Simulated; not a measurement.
**The (100) face of wurtzite AlN (20-atom slab): surface electronic structure**

Aim: the bands that angle-resolved photoemission would see on the (100) face of wurtzite AlN (20-atom slab), and the vacuum level.

Main program and level: unnamed code; DFT, PBEsol, plane-wave PAW, scalar-relativistic; PAW set soft_1.

## (1) The starting structure

The cell holds 20 atoms: 10 Al and 10 N. Its edges and angles: a = 3.113 Å, b = 4.981 Å, c = 24.682 Å, α = 90.0°, β = 90.0°, γ = 90.0°. It derives from AlN. How the cell was made: stoichiometric; both faces alike; atoms in the cell: 20. Regions: L1, 2 atoms (1 Al and 1 N); L2, 2 atoms (1 Al and 1 N); L3, 2 atoms (1 N and 1 Al); mid, 4 atoms (2 Al and 2 N); rest, 10 atoms (5 Al and 5 N). Vacuum lies along c.

Coordinates:

```xyz
20
Lattice="3.1130 0.0000 0.0000 0.0000 4.9810 0.0000 0.0000 0.0000 24.6824" Properties=species:S:1:pos:R:3
Al    1.5565    2.4905   18.1824
N     1.5565    0.5977   18.1824
Al    3.1130    0.0000   17.2837
N     3.1130    3.0882   17.2837
Al    3.1130    2.4905   15.4865
N     3.1130    0.5977   15.4865
Al    1.5565    0.0000   14.5878
N     1.5565    3.0882   14.5878
Al    1.5565    2.4905   12.7905
N     1.5565    0.5977   12.7905
Al    3.1130    0.0000   11.8919
N     3.1130    3.0882   11.8919
Al    3.1130    2.4905   10.0946
N     3.1130    0.5977   10.0946
Al    1.5565    0.0000    9.1959
N     1.5565    3.0882    9.1959
Al    1.5565    2.4905    7.3986
N     1.5565    0.5977    7.3986
Al    3.1130    0.0000    6.5000
N     3.1130    3.0882    6.5000
```

## (2) Relaxing the atoms

The cut or typed positions aren't at rest, and spectra shift with geometry, so the relaxation comes first. 8 atoms are held to stand for the bulk.

The input, input.yaml:

```yaml
crystal:
  lattice:
    - [3.113, 0.0, 0.0]
    - [0.0, 4.981, 0.0]
    - [0.0, 0.0, 24.6823940219]
  atoms:
    - { symbol: Al, position: [0.5, 0.5, 0.736654394] }
    - { symbol: "N", position: [0.5, 0.12, 0.736654394] }
    - { symbol: Al, position: [1.0, 0.0, 0.700246026] }
    - { symbol: "N", position: [1.0, 0.62, 0.700246026] }
    - { symbol: Al, position: [1.0, 0.5, 0.627429289] }
    - { symbol: "N", position: [1.0, 0.12, 0.627429289] }
    - { symbol: Al, position: [0.5, 0.0, 0.591020921] }
    - { symbol: "N", position: [0.5, 0.62, 0.591020921] }
    - { symbol: Al, position: [0.5, 0.5, 0.518204184] }
    - { symbol: "N", position: [0.5, 0.12, 0.518204184] }
    - { symbol: Al, position: [1.0, 0.0, 0.481795816] }
    - { symbol: "N", position: [1.0, 0.62, 0.481795816] }
    - { symbol: Al, position: [1.0, 0.5, 0.408979079] }
    - { symbol: "N", position: [1.0, 0.12, 0.408979079] }
    - { symbol: Al, position: [0.5, 0.0, 0.372570711] }
    - { symbol: "N", position: [0.5, 0.62, 0.372570711] }
    - { symbol: Al, position: [0.5, 0.5, 0.299753974] }
    - { symbol: "N", position: [0.5, 0.12, 0.299753974] }
    - { symbol: Al, position: [1.0, 0.0, 0.263345606] }
    - { symbol: "N", position: [1.0, 0.62, 0.263345606] }
kpoints:
  mp_grid: { grid: [8, 4, 1] }
scf:
  occupations: { method: fermi_dirac, width: 0.02 }
  n_extra_bands: 16
hamiltonian:
  xc: pbesol
  pseudopotentials: { kind: paw, paw: { folder: soft_1 }, xc_functional: pbe }
output:
  forces: true
  write_potential: true
  volumetric_format: []
relax:
  f_tol: 0.03
  max_steps: 45
  constraints: [{ sites: [6, 7, 8, 9, 10, 11, 12, 13] }]
```

Run with:

```bash
> dft run input.yaml --threads 4 --pin off --max-ram 11264MiB --backend cpu --events-out ev --progress --plain --runs-dir out
```

Numbers of over 12 decimals in the logs are rounded to 6 here.

Log:

```text
scf.n_extra_bands = 16 over 40 filled bands (N_el = 80.0): the run solves 56 bands
Engine: dft, x86_64-unknown-linux-gnu
Pseudopotentials: kind: paw
Pseudopotential: Al, paw, valence charge 3, recommended cutoff 420 eV (normal), soft_1/Al.paw
Pseudopotential: N, paw, valence charge 5, recommended cutoff 420 eV (normal), soft_1/N.paw
Functional definition: PBEsol
  exchange = pbesol_x
  correlation = pbesol_c
Crystal: 20 atoms, lattice volume = 382.722 Å³
Basis set: ecut = 420 eV, 7513 PW (Γ), exchange–correlation on 48×72×360 points (8 copies of the dense FFT grid, shifted against one another)
Bands: 56, of which v1, the nominal top of the filled ones, is band 40 counted from 1 (39 counted from 0)
Symmetry: 4 space group operations
Space group: Pmn21 (ITA 31), of the structure as read, at distance tolerance 7.3e-5 Å
k-points: 15 of 32 (time reversal used)
Non-local potential: Al, projectors of the file, l = 0: 2, l = 1: 2, l = 2: 1
Non-local potential: N, projectors of the file, l = 0: 2, l = 1: 2, l = 2: 1
PAW form: soft (Blöchl's): semilocal exchange-correlation on the pseudo side does not see the compensation charge
PAW frozen core: Al, regenerated for the run's functional, and the local potential with it (the file was generated under x = pbe(κ = 0.804, μ = 0.219515), c = pbe(β = 0.066725))
PAW frozen core: N, regenerated for the run's functional, and the local potential with it (the file was generated under x = pbe(κ = 0.804, μ = 0.219515), c = pbe(β = 0.066725))
PAW one-centre angular grid: Al, 110 points (default); XC on 64 Gauss nodes
PAW one-centre angular grid: N, 110 points (default); XC on 64 Gauss nodes
Initial density: superposition of atomic densities (neutral atoms: chi_scale 0, normalization atom)
Initial wavefunctions: pseudopotential atomic-orbital guess
Functional: x = pbesol(κ = 0.804, μ = 0.123457), c = pbesol(β = 0.046)
SCF iter   1: F=—  HF=-9080.189278 eV  |F-HF|=—  |Δ(HF+E_count)|=         —  Δρ=1.28e-1  dr2=8.36e1  ethr=3.10e-3  ⟨swp⟩=9.5  Hψ=4600  notcnv=0  defer=12
preconditioner: auto → Resta (q_TF=auto, 2.102 Å⁻¹)  ε∞=2.6  [insulator: Δε(μ)=4.517 eV  Ē_g=13.593 eV  σ=0.020 eV  W_gap=1.00  n_scr=52 (ndim 8)  ℏωp=17.0 eV  f_vac=0.371  D(μ)=0.00/eV (n_scr^D=0)  ε∞_Penn≈2.6  vacuum switching on, ρ_ref=1.3e-2 e/Å³]
SCF iter   2: F=—  HF=-9055.511176 eV  |F-HF|=—  |Δ(HF+E_count)|=    2.47e1  Δρ=4.68e-2  dr2=4.20e0  ethr=3.10e-3  ⟨swp⟩=5.5  Hψ=2494  notcnv=0  defer=144
SCF iter   3: F=—  HF=-9054.478143 eV  |F-HF|=—  |Δ(HF+E_count)|=    1.03e0  Δρ=2.06e-2  dr2=1.22e0  ethr=3.10e-3  ⟨swp⟩=3.5  Hψ=1725  notcnv=0  defer=146
SCF iter   4: F=—  HF=-9054.416605 eV  |F-HF|=—  |Δ(HF+E_count)|=   6.15e-2  Δρ=1.68e-2  dr2=1.29e0  ethr=1.53e-3  ⟨swp⟩=3.6  Hψ=1327  notcnv=0  defer=146
SCF iter   5: F=—  HF=-9054.164043 eV  |F-HF|=—  |Δ(HF+E_count)|=   2.53e-1  Δρ=2.35e-3  dr2=2.44e-2  ethr=1.53e-3  ⟨swp⟩=3.6  Hψ=1318  notcnv=0  defer=146
SCF iter   6: F=—  HF=-9054.163663 eV  |F-HF|=—  |Δ(HF+E_count)|=   3.80e-4  Δρ=8.14e-4  dr2=3.06e-3  ethr=3.05e-5  ⟨swp⟩=5.1  Hψ=1755  notcnv=0  defer=147
SCF iter   7: F=—  HF=-9054.163187 eV  |F-HF|=—  |Δ(HF+E_count)|=   4.76e-4  Δρ=2.29e-4  dr2=2.08e-4  ethr=3.83e-6  ⟨swp⟩=2.9  Hψ=1364  notcnv=0  defer=145
SCF iter   8: F=—  HF=-9054.163344 eV  |F-HF|=—  |Δ(HF+E_count)|=   1.57e-4  Δρ=1.01e-4  dr2=8.66e-5  ethr=2.60e-7  ⟨swp⟩=2.8  Hψ=1420  notcnv=0  defer=143
SCF iter   9: F=-9054.163332 eV  HF=-9054.163333 eV  |F-HF|=5.71e-7  |Δ(HF+E_count)|=   1.11e-5  Δρ=2.26e-5  dr2=2.35e-6  ethr=2.81e-8  ⟨swp⟩=10.2  Hψ=7319  notcnv=0
SCF 1 converged in 9 iterations: F = -9054.163332 eV  dr2 = 2.35e-6
  greatest PAW one-centre occupation: 0.790 electrons in one spin orbital (limit 2), on the N atom at site 17 (counted from 0), in its partial waves of l = 0
relax step   1: F+E_penalty+E_count = -9054.16333240 eV  Δ(F+E_penalty+E_count) = +0.000e0 eV  max|allowed force component| = 1.923e0 eV/Å  Δτ_max = 0.0000 Å  (9 SCF iters, dr2 threshold 2.25e-5 eV, accepted)
Initial density: handed on by an earlier stage of this run
Initial wavefunctions: those handed on with the density
iter 1 solved again at ethr=2.29e-4 eV; its pass at ethr=3.10e-3 eV (dr2=1.83e-1 eV) is discarded
SCF iter   1: F=—  HF=-9054.871671 eV  |F-HF|=—  |Δ(HF+E_count)|=         —  Δρ=6.28e-3  dr2=1.83e-1  ethr=2.29e-4  ⟨swp⟩=2.3  Hψ=3806  notcnv=0  defer=152
preconditioner: auto → Resta (q_TF=auto, 2.102 Å⁻¹)  ε∞=3.1  [insulator: Δε(μ)=2.467 eV  Ē_g=11.638 eV  σ=0.020 eV  W_gap=1.00  n_scr=52 (ndim 8)  ℏωp=17.0 eV  f_vac=0.403  D(μ)=0.00/eV (n_scr^D=0)  ε∞_Penn≈3.1  vacuum switching on, ρ_ref=9.8e-3 e/Å³]
SCF iter   2: F=—  HF=-9054.842116 eV  |F-HF|=—  |Δ(HF+E_count)|=   2.96e-2  Δρ=2.97e-3  dr2=3.74e-2  ethr=2.29e-4  ⟨swp⟩=2.9  Hψ=1293  notcnv=0  defer=152
SCF iter   3: F=—  HF=-9054.840002 eV  |F-HF|=—  |Δ(HF+E_count)|=   2.11e-3  Δρ=1.44e-3  dr2=1.08e-2  ethr=4.68e-5  ⟨swp⟩=3.1  Hψ=1537  notcnv=0  defer=149
SCF iter   4: F=—  HF=-9054.841185 eV  |F-HF|=—  |Δ(HF+E_count)|=   1.18e-3  Δρ=6.47e-4  dr2=2.06e-3  ethr=1.35e-5  ⟨swp⟩=3.1  Hψ=1289  notcnv=0  defer=150
SCF iter   5: F=—  HF=-9054.841420 eV  |F-HF|=—  |Δ(HF+E_count)|=   2.34e-4  Δρ=1.77e-4  dr2=2.19e-4  ethr=2.58e-6  ⟨swp⟩=2.2  Hψ=1366  notcnv=0  defer=150
SCF iter   6: F=-9054.841533 eV  HF=-9054.841516 eV  |F-HF|=1.69e-5  |Δ(HF+E_count)|=   9.67e-5  Δρ=6.01e-5  dr2=2.18e-5  ethr=1.25e-7  ⟨swp⟩=10.9  Hψ=7776  notcnv=0
SCF 2 converged in 6 iterations: F = -9054.841533 eV  dr2 = 2.18e-5
  greatest PAW one-centre occupation: 0.791 electrons in one spin orbital (limit 2), on the N atom at site 17 (counted from 0), in its partial waves of l = 0
relax step   2: F+E_penalty+E_count = -9054.84153315 eV  Δ(F+E_penalty+E_count) = -6.782e-1 eV  max|allowed force component| = 1.072e0 eV/Å  Δτ_max = 0.1765 Å  (6 SCF iters, dr2 threshold 1.00e-4 eV, accepted)
SCF iter   1: F=—  HF=-9055.190524 eV  |F-HF|=—  |Δ(HF+E_count)|=         —  Δρ=8.39e-3  dr2=3.33e-1  ethr=1.14e-3  ⟨swp⟩=4.0  Hψ=2208  notcnv=0  defer=150
preconditioner: auto → Resta (q_TF=auto, 2.102 Å⁻¹)  ε∞=3.1  [insulator: Δε(μ)=2.975 eV  Ē_g=11.755 eV  σ=0.020 eV  W_gap=1.00  n_scr=52 (ndim 8)  ℏωp=17.0 eV  f_vac=0.408  D(μ)=0.00/eV (n_scr^D=0)  ε∞_Penn≈3.1  vacuum switching on, ρ_ref=1.0e-2 e/Å³]
SCF iter   2: F=—  HF=-9055.100946 eV  |F-HF|=—  |Δ(HF+E_count)|=   8.96e-2  Δρ=3.31e-3  dr2=5.26e-2  ethr=4.16e-4  ⟨swp⟩=2.3  Hψ=1552  notcnv=0  defer=150
SCF iter   3: F=—  HF=-9055.090414 eV  |F-HF|=—  |Δ(HF+E_count)|=   1.05e-2  Δρ=1.59e-3  dr2=1.06e-2  ethr=6.58e-5  ⟨swp⟩=2.8  Hψ=1292  notcnv=0  defer=150
SCF iter   4: F=—  HF=-9055.089064 eV  |F-HF|=—  |Δ(HF+E_count)|=   1.35e-3  Δρ=4.12e-4  dr2=6.77e-4  ethr=1.33e-5  ⟨swp⟩=2.1  Hψ=1325  notcnv=0  defer=150
SCF iter   5: F=—  HF=-9055.089264 eV  |F-HF|=—  |Δ(HF+E_count)|=   2.00e-4  Δρ=2.19e-4  dr2=2.09e-4  ethr=8.46e-7  ⟨swp⟩=2.3  Hψ=1462  notcnv=0  defer=150
SCF iter   6: F=-9055.089264 eV  HF=-9055.089266 eV  |F-HF|=1.94e-6  |Δ(HF+E_count)|=   1.76e-6  Δρ=5.89e-5  dr2=1.30e-5  ethr=8.98e-8  ⟨swp⟩=10.9  Hψ=7705  notcnv=0
SCF 3 converged in 6 iterations: F = -9055.089264 eV  dr2 = 1.30e-5
  greatest PAW one-centre occupation: 0.794 electrons in one spin orbital (limit 2), on the N atom at site 19 (counted from 0), in its partial waves of l = 0
relax step   3: F+E_penalty+E_count = -9055.08926388 eV  Δ(F+E_penalty+E_count) = -2.477e-1 eV  max|allowed force component| = 8.177e-1 eV/Å  Δτ_max = 0.1142 Å  (6 SCF iters, dr2 threshold 7.18e-5 eV, accepted)
SCF iter   1: F=—  HF=-9055.140078 eV  |F-HF|=—  |Δ(HF+E_count)|=         —  Δρ=2.61e-3  dr2=4.12e-2  ethr=4.69e-4  ⟨swp⟩=3.0  Hψ=1721  notcnv=0  defer=154
preconditioner: auto → Resta (q_TF=auto, 2.102 Å⁻¹)  ε∞=3.1  [insulator: Δε(μ)=2.771 eV  Ē_g=11.737 eV  σ=0.020 eV  W_gap=1.00  n_scr=52 (ndim 8)  ℏωp=17.0 eV  f_vac=0.408  D(μ)=0.00/eV (n_scr^D=0)  ε∞_Penn≈3.1  vacuum switching on, ρ_ref=1.0e-2 e/Å³]
SCF iter   2: F=—  HF=-9055.127361 eV  |F-HF|=—  |Δ(HF+E_count)|=   1.27e-2  Δρ=1.02e-3  dr2=5.64e-3  ethr=5.15e-5  ⟨swp⟩=2.6  Hψ=1451  notcnv=0  defer=154
SCF iter   3: F=—  HF=-9055.125819 eV  |F-HF|=—  |Δ(HF+E_count)|=   1.54e-3  Δρ=6.44e-4  dr2=1.59e-3  ethr=7.05e-6  ⟨swp⟩=2.0  Hψ=1283  notcnv=0  defer=154
SCF iter   4: F=—  HF=-9055.125505 eV  |F-HF|=—  |Δ(HF+E_count)|=   3.13e-4  Δρ=1.63e-4  dr2=1.31e-4  ethr=1.98e-6  ⟨swp⟩=2.0  Hψ=1254  notcnv=0  defer=154
SCF iter   5: F=-9055.125489 eV  HF=-9055.125500 eV  |F-HF|=1.17e-5  |Δ(HF+E_count)|=   4.97e-6  Δρ=7.04e-5  dr2=2.46e-5  ethr=1.25e-7  ⟨swp⟩=10.8  Hψ=7578  notcnv=0
SCF 4 converged in 5 iterations: F = -9055.125489 eV  dr2 = 2.46e-5
  greatest PAW one-centre occupation: 0.793 electrons in one spin orbital (limit 2), on the N atom at site 19 (counted from 0), in its partial waves of l = 0
relax step   4: F+E_penalty+E_count = -9055.12548855 eV  Δ(F+E_penalty+E_count) = -3.622e-2 eV  max|allowed force component| = 7.118e-2 eV/Å  Δτ_max = 0.0334 Å  (5 SCF iters, dr2 threshold 1.00e-4 eV, accepted)
SCF iter   1: F=—  HF=-9055.127738 eV  |F-HF|=—  |Δ(HF+E_count)|=         —  Δρ=6.58e-4  dr2=2.68e-3  ethr=5.07e-5  ⟨swp⟩=3.3  Hψ=1764  notcnv=0  defer=154
preconditioner: auto → Resta (q_TF=auto, 2.102 Å⁻¹)  ε∞=3.1  [insulator: Δε(μ)=2.741 eV  Ē_g=11.727 eV  σ=0.020 eV  W_gap=1.00  n_scr=52 (ndim 8)  ℏωp=17.0 eV  f_vac=0.407  D(μ)=0.00/eV (n_scr^D=0)  ε∞_Penn≈3.1  vacuum switching on, ρ_ref=1.0e-2 e/Å³]
SCF iter   2: F=—  HF=-9055.126917 eV  |F-HF|=—  |Δ(HF+E_count)|=   8.21e-4  Δρ=2.79e-4  dr2=3.90e-4  ethr=3.35e-6  ⟨swp⟩=2.3  Hψ=1352  notcnv=0  defer=154
SCF iter   3: F=—  HF=-9055.126780 eV  |F-HF|=—  |Δ(HF+E_count)|=   1.37e-4  Δρ=9.90e-5  dr2=3.80e-5  ethr=4.88e-7  ⟨swp⟩=2.0  Hψ=1197  notcnv=0  defer=154
SCF iter   4: F=—  HF=-9055.126505 eV  |F-HF|=—  |Δ(HF+E_count)|=   2.75e-4  Δρ=3.46e-5  dr2=4.63e-6  ethr=4.75e-8  ⟨swp⟩=2.0  Hψ=1283  notcnv=0  defer=154
SCF iter   5: F=—  HF=-9055.126505 eV  |F-HF|=—  |Δ(HF+E_count)|=   3.07e-7  Δρ=1.07e-5  dr2=5.22e-7  ethr=5.79e-9  ⟨swp⟩=2.5  Hψ=1445  notcnv=0  defer=154
SCF iter   6: F=—  HF=-9055.126505 eV  |F-HF|=—  |Δ(HF+E_count)|=   1.11e-7  Δρ=4.82e-6  dr2=1.03e-7  ethr=1.25e-10  ⟨swp⟩=10.2  Hψ=6044  notcnv=0
SCF iter   7: F=-9055.126505 eV  HF=-9055.126505 eV  |F-HF|=4.27e-9  |Δ(HF+E_count)|=   1.99e-8  Δρ=1.53e-6  dr2=1.24e-8  ethr=1.25e-10  ⟨swp⟩=9.3  Hψ=5402  notcnv=0
SCF 5 converged in 7 iterations: F = -9055.126505 eV  dr2 = 1.24e-8
relax step   5: F+E_penalty+E_count = -9055.12650491 eV  Δ(F+E_penalty+E_count) = -1.016e-3 eV  max|allowed force component| = 6.892e-2 eV/Å  Δτ_max = 0.0086 Å  (7 SCF iters, accepted)
SCF iter   1: F=—  HF=-9055.127483 eV  |F-HF|=—  |Δ(HF+E_count)|=         —  Δρ=2.79e-4  dr2=4.25e-4  ethr=6.15e-6  ⟨swp⟩=2.3  Hψ=1768  notcnv=0  defer=154
preconditioner: auto → Resta (q_TF=auto, 2.102 Å⁻¹)  ε∞=3.1  [insulator: Δε(μ)=2.745 eV  Ē_g=11.723 eV  σ=0.020 eV  W_gap=1.00  n_scr=52 (ndim 8)  ℏωp=17.0 eV  f_vac=0.407  D(μ)=0.00/eV (n_scr^D=0)  ε∞_Penn≈3.1  vacuum switching on, ρ_ref=1.0e-2 e/Å³]
SCF iter   2: F=—  HF=-9055.127359 eV  |F-HF|=—  |Δ(HF+E_count)|=   1.25e-4  Δρ=1.20e-4  dr2=6.55e-5  ethr=5.32e-7  ⟨swp⟩=2.5  Hψ=1436  notcnv=0  defer=154
SCF iter   3: F=—  HF=-9055.127070 eV  |F-HF|=—  |Δ(HF+E_count)|=   2.88e-4  Δρ=6.05e-5  dr2=1.36e-5  ethr=8.18e-8  ⟨swp⟩=2.0  Hψ=1200  notcnv=0  defer=154
SCF iter   4: F=—  HF=-9055.127068 eV  |F-HF|=—  |Δ(HF+E_count)|=   2.25e-6  Δρ=1.97e-5  dr2=1.96e-6  ethr=1.70e-8  ⟨swp⟩=2.0  Hψ=1275  notcnv=0  defer=154
SCF iter   5: F=—  HF=-9055.127068 eV  |F-HF|=—  |Δ(HF+E_count)|=   2.00e-8  Δρ=6.37e-6  dr2=2.26e-7  ethr=2.45e-9  ⟨swp⟩=2.3  Hψ=1273  notcnv=0  defer=154
SCF iter   6: F=-9055.127068 eV  HF=-9055.127068 eV  |F-HF|=1.11e-8  |Δ(HF+E_count)|=   2.76e-8  Δρ=2.22e-6  dr2=2.31e-8  ethr=1.25e-10  ⟨swp⟩=10.0  Hψ=5831  notcnv=0
SCF 6 converged in 6 iterations: F = -9055.127068 eV  dr2 = 2.31e-8
relax step   6: F+E_penalty+E_count = -9055.12706810 eV  Δ(F+E_penalty+E_count) = -5.632e-4 eV  max|allowed force component| = 2.130e-3 eV/Å  Δτ_max = 0.0047 Å  (6 SCF iters, accepted)
NSCF: frozen V_eff on 15 k-points
the search or the solves at the SCF's close may have found levels that the self-consistency loop had missed (the run counts none). By its estimate they hold under 1e-12 electrons; where the run keeps them, the occupations were computed again with them
the band table was solved once a step of the walk had ended and its energy, with any forces and stress, was formed, with the checks that follow a solve (6433 applications of the Hamiltonian). They found nothing against the state; the energy, forces and stress were not computed again (output.eigenvalues in the input reference)
WARN: The output density's exchange-correlation potential varies sharply where the density is thin. Do not read a vacuum level from v_tot or v_xc, or from such a field of the output density. On a cell that repeats whose density bears no net charge and no dipole along the vacuum's axis use v_es (v_loc + v_h of the components); under efield.dipole_correction with no amplitude use v_es + v_field, which holds any externa [...]
SCF converged after 6 iterations
Free energy (F): -9055.127068 eV
Harris-Foulkes:  -9055.127068 eV  (|F-HF|=1.11e-8)
Internal energy: -9055.127068 eV  (E = F + TS)
E sigma→0 (E₀):  -9055.127068 eV
Fermi energy:    2.816776 eV
--- Per-component energies (eV) ---
  E_band       = -320.154140
  E_kinetic    = 1555.829573
  E_local      = -35006.139421  (includes V_loc(G=0)·N_el)
  E_nonlocal   = 450.937354
  E_hartree    = 16991.000177
  E_xc         = -977.292628
  E_vxc        = -1061.289792  (∫ρ·V_xc dr)
  E_paw        = -5804.004324  (= ΣΔE_a)
  E_vpaw       = -241.516005  (= ΣTr[D̂ρ^β])
  E_aug_tail   = 0.008452  (compensation charges beyond the density's cutoff)
  E_ewald      = 13734.061371
  E_core_change = 0.472379  (= ΣΔE_core)
  E_smearing   = -0.000000  (= −TS)
  E_closure    = -0.000000  (closes the sum)
  Σ components = -9055.127068   (vs F -9055.127068, Δ=0.00e0)
--- Forces (eV/Å), atoms counted from 1 ---
  atom   1  Al    -0.00000000    -0.00137467    -0.00045326
  atom   2  N     -0.00000000     0.00212977    -0.00110871
  atom   3  Al    -0.00000000    -0.00162419    -0.00135390
  atom   4  N      0.00000000     0.00106953     0.00100754
  atom   5  Al     0.00000000     0.00072752     0.00068977
  atom   6  N     -0.00000000     0.00133132    -0.00009052
  atom   7  Al    -0.00000000     0.21181872     0.19303279
  atom   8  N      0.00000000    -0.17141553    -0.01072748
  atom   9  Al    -0.00000000     0.09181834    -0.16011777
  atom  10  N      0.00000000    -0.13444303    -0.17216296
  atom  11  Al    -0.00000000     0.09181834     0.16011777
  atom  12  N      0.00000000    -0.13444303     0.17216296
  atom  13  Al    -0.00000000     0.21181872    -0.19303279
  atom  14  N      0.00000000    -0.17141553     0.01072748
  atom  15  Al     0.00000000     0.00072752    -0.00068977
  atom  16  N     -0.00000000     0.00133132     0.00009052
  atom  17  Al    -0.00000000    -0.00162419     0.00135390
  atom  18  N      0.00000000     0.00106953    -0.00100754
  atom  19  Al    -0.00000000    -0.00137467     0.00045326
  atom  20  N     -0.00000000     0.00212977     0.00110871
  max |Σ_I F_I| component: 7.56e-5 eV/Å
--- Band table (eV; the first three rows and the last of 15) ---
  k-point 0: bands = [... 36 lower, 1.1106, 1.1332, 1.2710, 1.3188, 4.1624, 4.3407, 6.0252, 6.6876, ... 12 higher]
  k-point 1: bands = [... 36 lower, 1.0233, 1.0492, 1.1964, 1.2633, 4.6382, 4.6867, 6.0909, 6.4424, ... 12 higher]
  k-point 2: bands = [... 36 lower, 0.9417, 0.9417, 1.2443, 1.2443, 4.8362, 4.8362, 6.3707, 6.3707, ... 12 higher]
  k-point 14: bands = [... 36 lower, 0.2894, 0.2894, 1.4174, 1.4174, 5.3552, 5.3552, 6.4766, 6.4766, ... 12 higher]
--- Relaxed structure (6 steps of the walk, 6 accepted, 0 SCFs on fresh bases) ---
  F+E_penalty+E_count = -9055.12706810 eV   max|allowed force component| = 2.130e-3 eV/Å
  atoms:
    - { symbol: Al, position: [0.5, 0.473530, 0.726008] }
    - { symbol: N, position: [0.5, 0.121146, 0.734611] }
    - { symbol: Al, position: [1.0, 0.00572323, 0.703038] }
    - { symbol: N, position: [1.0, 0.623450, 0.700235] }
    - { symbol: Al, position: [1.0, 0.496527, 0.625754] }
    - { symbol: N, position: [1.0, 0.117081, 0.626876] }
    - { symbol: Al, position: [0.5, 0.0, 0.591020921] }
    - { symbol: N, position: [0.5, 0.62, 0.591020921] }
    - { symbol: Al, position: [0.5, 0.5, 0.518204184] }
    - { symbol: N, position: [0.5, 0.120000, 0.518204184] }
    - { symbol: Al, position: [1.0, 0.0, 0.481796] }
    - { symbol: N, position: [1.0, 0.62, 0.481796] }
    - { symbol: Al, position: [1.0, 0.5, 0.408979079] }
    - { symbol: N, position: [1.0, 0.120000, 0.408979079] }
    - { symbol: Al, position: [0.5, -0.00347288, 0.374246] }
    - { symbol: N, position: [0.5, 0.617081, 0.373124] }
    - { symbol: Al, position: [0.5, 0.505723, 0.296962] }
    - { symbol: N, position: [0.5, 0.123450, 0.299765] }
    - { symbol: Al, position: [1.0, -0.026470, 0.273992] }
    - { symbol: N, position: [1.0, 0.621146, 0.265389] }
```

Wall time 1.8 min (4 threads of AMD EPYC 7571, shared host); peak memory 1.1 GiB; 6.7 min of CPU time.

Relaxation path:

| step | energy less that of the first step (eV) | largest force component (eV/Å) |
| --- | --- | --- |
| 1 | 0.0000 | 1.9229 |
| 2 | -0.6782 | 1.0721 |
| 3 | -0.9259 | 0.8177 |
| 4 | -0.9622 | 0.0712 |
| 5 | -0.9632 | 0.0689 |
| 6 | -0.9637 | 0.0021 |

Forces are held to the 4 operations that the run works with; a distortion that breaks them can't arise in this run.

The atoms that moved most (Å):

| atom | dx | dy | dz | length |
| --- | --- | --- | --- | --- |
| Al19 | 0.000 | -0.132 | 0.263 | 0.294 |
| Al1 | 0.000 | -0.132 | -0.263 | 0.294 |
| Al3 | 0.000 | 0.029 | 0.069 | 0.075 |
| Al17 | 0.000 | 0.029 | -0.069 | 0.075 |
| N20 | 0.000 | 0.006 | 0.050 | 0.051 |
| N2 | 0.000 | 0.006 | -0.050 | 0.051 |
| Al15 | 0.000 | -0.017 | 0.041 | 0.045 |
| Al5 | 0.000 | -0.017 | -0.041 | 0.045 |

A gap read on the k-mesh alone can miss the band edges.

Numbers from this step:

```
free energy                                                         : -9055.1271 eV
Fermi energy                                                        : 2.817 eV
symmetry operations                                                 : 4
gap on the k-mesh                                                   : 2.742 eV
ionisation potential, upper face                                    : 5.706 eV
upper vacuum level less the lowest empty level (Kohn–Sham affinity) : 2.964 eV
ionisation potential, lower face                                    : 5.706 eV
```

The relaxation ends 48 meV an atom lower, with a largest force component of 0.0021 eV/Å on the free atoms.

(Part 1 of 3 ends here.)

[Logs are printed without paths, hosts, clocks, repeated set-up lines and the standing remarks that a program may print on its own settings, such as how far it seeks lower states.]

[Hosts, paths, dates, database ids (printed as entryN), source tags and the programs' standing remarks are cut or masked in the printed files.]

[Maps of the electrostatic potential energy from the program leave out the sawtooth potential of an applied field or a dipole correction, so their vacuum need not be flat; work functions include it.]
